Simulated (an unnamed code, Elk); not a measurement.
# In2O (model structure): what the settings do to the optical spectrum

How far do the settings move the optical read-outs of In2O (model structure)? The structure is a model built here, which may or may not match a known phase. It was built so: All S replaced by O and Tl replaced by In in the P-3m1 structure of Tl2S. The cell is first relaxed with the unnamed code.

Method: DFT, PBEsol, all-electron APW+lo, Dirac cores, scalar-relativistic bands, independent-particle optical response without local fields, in Elk 11.2.3 (patched build).

Report form: the programs' logs are mostly left out.

## (1) The structure

It takes space group P-3m1 (No. 164, trigonal). The conventional cell has a = 3.635 Å, b = 3.635 Å, c = 5.442 Å, α = 90.00°, β = 90.00°, γ = 120.00°. Nearest to In lie 3 O at 2.57 Å. O has 6 In at 2.57 Å nearest. All S replaced by O and Tl replaced by In in the P-3m1 structure of Tl2S. Farther neighbours and most contacts between anions are not listed.

## (2) Relaxation

Spectra hang on bond lengths, so the cell is first brought to its minimum.

This step: DFT, PBEsol, plane-wave PAW, default files, scalar-relativistic, relaxation (unnamed code).

File input.yaml:

```yaml
crystal:
  lattice:
    - [3.63474684, 0.0, 0.0]
    - [-1.81737342, 3.1477831, 0.0]
    - [0.0, 0.0, 5.44164979]
  atoms:
    - { symbol: In, position: [0.66666667, 0.33333333, 0.2742] }
    - { symbol: In, position: [0.33333333, 0.66666667, 0.7258] }
    - { symbol: O, position: [0.0, 0.0, 0.0] }
kpoints:
  mp_grid: { grid: [7, 7, 4] }
scf:
  occupations: { method: fermi_dirac, width: 0.05 }
hamiltonian:
  xc: pbesol
output:
  forces: true
  stress: true
relax:
  f_tol: 0.02
  max_steps: 50
  cell: {}
```

The run is started by

```
$ dft run input.yaml --threads 2 --pin off --max-ram 5120MiB --backend cpu --events-out ev --progress --plain --runs-dir out
```

The job ended after 16 s (2 threads of Arm Neoverse V2, shared host; peak memory 0.34 GiB).

Step by step:

```
step  energy less that of the first step (eV)  largest force component (eV/Å)  pressure (GPa)  volume (Å³)
   1                                   0.0000                          0.8682           -6.19        62.26
   2                                  -0.0693                          1.0893            3.39        57.27
   3                                  -0.1853                          0.1763            0.26        55.39
   4                                  -0.1883                          0.0331           -0.23        56.49
   5                                  -0.1894                          0.0066           -0.03        56.21
   6                                  -0.1898                          0.0033            0.05        56.13
   7                                  -0.2149                          0.1814            1.07        55.24
   8                                  -0.2674                          0.0478            1.09        55.65
   9                                  -0.2976                          0.0809            0.17        56.31
  10                                  -0.3168                          0.1061           -0.28        56.59
  11                                  -0.2983                          0.2757           -0.38        58.80
  12                                  -0.3178                          0.0080            0.02        56.72
 13*                                  -0.3403                          0.0118            0.44        56.72
  14                                  -0.3467                          0.0218            0.56        57.07
  15                                  -0.3465                          0.0328           -0.21        57.98
  16                                  -0.3468                          0.0016            0.00        57.89
 17*                                  -0.3493                          0.0007            0.06        57.89
  18                                  -0.3492                          0.0006            0.01        58.03
 19*                                  -0.3494                          0.0005            0.01        58.03
```

Relaxation steps marked * repeat the geometry before them on a plane-wave basis chosen anew for their cell, so energy and pressure can jump there. Relaxation step 11 was tried and not accepted.

The run keeps the 12 symmetry operations that it works with, so distortions that break them were not tested.

```
     cell as run  before  after   change
           a (Å)   3.635  3.218  -11.5 %
           b (Å)   3.635  3.218  -11.5 %
           c (Å)   5.442  6.469  +18.9 %
volume (Å³/atom)   20.75  19.34   -6.8 %
```

The atoms that moved most (Å, as changes of fractional coordinates times the final cell):

```
atom     dx     dy      dz  length
 In1  0.000  0.000  -0.226   0.226
 In2  0.000  0.000   0.226   0.226
```

The relaxed structure:

```cif
data_structure
_symmetry_space_group_name_H-M 'P 1'
_symmetry_Int_Tables_number 1
_cell_length_a 3.2185
_cell_length_b 3.2185
_cell_length_c 6.4691
_cell_angle_alpha 90.000
_cell_angle_beta 90.000
_cell_angle_gamma 120.000
_cell_volume 58.03
loop_
_atom_site_label
_atom_site_type_symbol
_atom_site_fract_x
_atom_site_fract_y
_atom_site_fract_z
_atom_site_occupancy
In1 In 0.66667 0.33333 0.23932 1
In2 In 0.33333 0.66667 0.76068 1
O3 O 0.00000 0.00000 0.00000 1
```

The relaxation ends with a largest force component of 5.3e-4 eV/Å and a pressure of 0.01 GPa.

## (3) Ground state

The self-consistent density comes first; it also tells whether there is a gap, which decides the occupations and the need for a Drude term.

This step: DFT, PBEsol, all-electron APW+lo, Dirac cores, scalar-relativistic bands, ground state (Elk 11.2.3 (patched build)).

File elk.in:

```
tasks
  0
  120

xctype
  22

nempty
  10

lorbcnd
  .true.

rgkmax
  7.0

swidth
  0.0018375

maxscl
  100

epsengy
  1e-05

sppath
  './'

avec
  6.0820312834 0.0000000000 0.0000000000
  -3.0410156417 5.2671935980 0.0000000000
  0.0000000000 0.0000000000 12.2247456298

atoms
  2
  'In.in'
  2
  0.6666666667 0.3333333333 0.2393179784   0.000 0.000 0.000
  0.3333333333 0.6666666667 0.7606820216   0.000 0.000 0.000
  'O.in'
  1
  0.0000000000 1.0000000000 0.0000000000   0.000 0.000 0.000

ngridk
  7 7 3

vkloff
  0.5000 0.5000 0.5000
```

The run is started by

```
$ OMP_NUM_THREADS=2 elk
```

Numbers from this step:

```
total energy           : -11836 Ha
Fermi energy           : 5.375 eV
DOS at the Fermi level : 0.6764 states/eV/cell
```

There are states at the Fermi level within the smearing, so the occupations stay smeared and the carriers get a Drude term.

## (4) Independent particles

The spectrum is a sum over vertical transitions between filled and empty bands at the fixed density, so many empty bands are needed.

This step: DFT, PBEsol, all-electron APW+lo, Dirac cores, scalar-relativistic bands, independent-particle optical response without local fields (Elk 11.2.3 (patched build)).

elk.in, as its differences from that of step 3:

```diff
@@ -1,4 +1,10 @@
 tasks
-  0
-  120
+  121
+
+optcomp
+  1 1
+  3 3
+
+intraband
+  .true.
 
@@ -17,9 +23,7 @@
 swidth
-  0.0018375
+  0.0055124
 
-maxscl
-  100
-
-epsengy
-  1e-05
+wplot
+  400 100 0
+  0.0 0.55124
```

The run is started by

```
$ OMP_NUM_THREADS=2 elk
```

Numbers from this step:

- Drude plasma energy, first axis: 3.982 eV

The Im ε has structure finer than the step of the table below, so its rows give means over 0.5 eV, whole bins alone (the curve runs from 0.3 to 15.0 eV). Peaks (eV: height): E ∥ x 1.61: 23.6, 2.92: 12.1; E ∥ z 1.54: 15.4, 2.29: 9.78, 3.34: 15.7.

Sum at mesh points, not converged in k. Im ε against photon energy; means over each step:

```
photon energy (eV)  E ∥ x  E ∥ z
               1.0   22.2   22.6
               1.5   19.2   14.1
               2.0   14.1   8.83
               2.5   8.95   8.32
               3.0   10.9   9.24
               3.5   8.82   12.8
               4.0   7.60   9.08
               4.5   4.70   6.83
               5.0   4.52   6.25
               5.5   3.89   5.40
               6.0   3.58   4.99
               6.5   3.10   4.63
               7.0   2.70   3.24
               7.5   2.21   2.03
               8.0   2.09   1.76
               8.5   1.95   1.62
               9.0   1.78   1.36
               9.5   1.88   1.72
              10.0   1.58   1.47
              10.5   1.17   1.31
              11.0   1.14   1.10
              11.5   1.04  0.998
              12.0  0.836   1.02
              12.5  0.815   1.23
              13.0  0.780  0.668
              13.5  0.604  0.389
              14.0  0.722  0.379
              14.5  0.728  0.464
```

## (5) Broadening, 0.5 eV

In Elk the same width broadens the lines, damps the carriers and smears the Fermi surface, so the Drude weight can move with it.

elk.in, as its differences from that of step 4:

```diff
@@ -23,3 +23,3 @@
 swidth
-  0.0055124
+  0.0183747
```

The run is started by

```
$ OMP_NUM_THREADS=2 elk
```

Read-outs, printed or worked out from the files:

| Property | Result |
| --- | --- |
| Drude plasma energy, first axis | 5.066 eV |

The Im ε, E ∥ x has structure finer than the step of the table below, so its rows give means over 0.5 eV, whole bins alone (the curve runs from 0.3 to 15.0 eV). Peaks (eV: height): base run 1.61: 23.6, 2.92: 12.1.

The runs together, line E ∥ x. The Im ε, E ∥ x by photon energy; means over each step:

```
photon energy (eV)  base run  broadening, 0.5 eV
               1.0      22.2                31.2
               1.5      19.2                19.4
               2.0      14.1                14.3
               2.5      8.95                10.9
               3.0      10.9                9.83
               3.5      8.82                8.49
               4.0      7.60                7.02
               4.5      4.70                5.48
               5.0      4.52                4.62
               5.5      3.89                4.07
               6.0      3.58                3.63
               6.5      3.10                3.16
               7.0      2.70                2.77
               7.5      2.21                2.41
               8.0      2.09                2.19
               8.5      1.95                2.01
               9.0      1.78                1.86
               9.5      1.88                1.78
              10.0      1.58                1.57
              10.5      1.17                1.33
              11.0      1.14                1.20
              11.5      1.04                1.07
              12.0     0.836               0.942
              12.5     0.815               0.875
              13.0     0.780               0.807
              13.5     0.604               0.732
              14.0     0.722               0.739
              14.5     0.728               0.731
```

The Drude plasma energy along the first axis goes from 3.98 to 5.07 eV.

## (6) Ground state for the next step

The next step needs wave functions with its own mesh, basis or number of states, so the ground state is restarted with them.

This step: DFT, PBEsol, all-electron APW+lo, Dirac cores, scalar-relativistic bands, ground state (Elk 11.2.3 (patched build)).

elk.in, as its differences from that of step 5:

```diff
@@ -1,10 +1,4 @@
 tasks
-  121
-
-optcomp
-  1 1
-  3 3
-
-intraband
-  .true.
+  1
+  120
 
@@ -14,3 +8,3 @@
 nempty
-  10
+  1
 
@@ -23,7 +17,9 @@
 swidth
-  0.0183747
+  0.0018375
 
-wplot
-  400 100 0
-  0.0 0.55124
+maxscl
+  100
+
+epsengy
+  1e-05
```

The run is started by

```
$ OMP_NUM_THREADS=2 elk
```

## (7) A changed input

In this try the input is made faulty on purpose, to show what that does.

This step: DFT, PBEsol, all-electron APW+lo, Dirac cores, scalar-relativistic bands, independent-particle optical response without local fields (Elk 11.2.3 (patched build)).

elk.in, as its differences from that of step 6:

```diff
@@ -1,4 +1,10 @@
 tasks
-  1
-  120
+  121
+
+optcomp
+  1 1
+  3 3
+
+intraband
+  .true.
 
@@ -17,9 +23,7 @@
 swidth
-  0.0018375
+  0.0055124
 
-maxscl
-  100
-
-epsengy
-  1e-05
+wplot
+  400 100 0
+  0.0 0.55124
```

The run is started by

```
$ OMP_NUM_THREADS=2 elk
```

The run finished. A setting was moved off its sound value on purpose, so it serves as a test and not as the result.

The fault put into the input: too few empty states.

The cure is to go back to the base run's input.

The Drude plasma energy along the first axis stays at 3.98 eV.

The Im ε, E ∥ x has structure finer than the step of the table below, so its rows give means over 0.5 eV, whole bins alone (the curve runs from 0.3 to 15.0 eV). Peaks (eV: height): sound run 1.61: 23.6, 2.92: 12.1; this run 1.61: 23.6, 2.92: 12.1.

The runs together, line E ∥ x. The Im ε, E ∥ x by photon energy; means over each step:

```
photon energy (eV)  sound run  this run
               1.0       22.2      22.2
               1.5       19.2      19.2
               2.0       14.1      14.1
               2.5       8.95      8.95
               3.0       10.9      10.9
               3.5       8.82      8.81
               4.0       7.60      7.59
               4.5       4.70      4.69
               5.0       4.52      4.50
               5.5       3.89      3.83
               6.0       3.58      3.42
               6.5       3.10      2.84
               7.0       2.70      2.45
               7.5       2.21      1.91
               8.0       2.09      1.90
               8.5       1.95      1.72
               9.0       1.78      1.48
               9.5       1.88      1.44
              10.0       1.58     0.982
              10.5       1.17     0.496
              11.0       1.14     0.407
              11.5       1.04     0.339
              12.0      0.836     0.312
              12.5      0.815     0.265
              13.0      0.780     0.189
              13.5      0.604    0.0936
              14.0      0.722     0.148
              14.5      0.728     0.191
```

## (8) Results

- Drude plasma energy, first axis: 3.98 eV

**Reading.** The Drude plasma energy along the first axis moves in “broadening, 0.5 eV” (+27 %). Along x the bare Drude plasma energy is 4.0 eV; Re ε first rises through zero at 1.39 eV, far lower, because interband transitions screen the carriers. Im ε is 16 there, so the loss peak at that energy is weak. The carriers' damping of 0.15 eV is typed, not computed; at 0.8 eV the carriers give 19 % of Im ε along the first axis; the rest comes from the sum over bands, which at low energy also holds close bands and the noise of the mesh. Spin-orbit coupling is left out although heavy atoms are present. In the base run the sum runs over mesh points 0.32 Å⁻¹ apart with no interpolation, so peaks are partly noise of the mesh, and the Drude plasma energy, a sum over the Fermi surface, isn't converged. Besides steps told in other documents, this task had 3 runs with a known fault of program or setting; those not told in a step above aren't shown.

[Machine, clock and banner lines and Python warnings are left out of the logs.]

[Logs are printed without paths, hosts, clocks, repeated set-up lines and the standing remarks that a program may print on its own settings, such as how far it seeks lower states.]

[Hosts, paths, dates, database ids (printed as entryN), source tags and the programs' standing remarks are cut or masked in the printed files.]
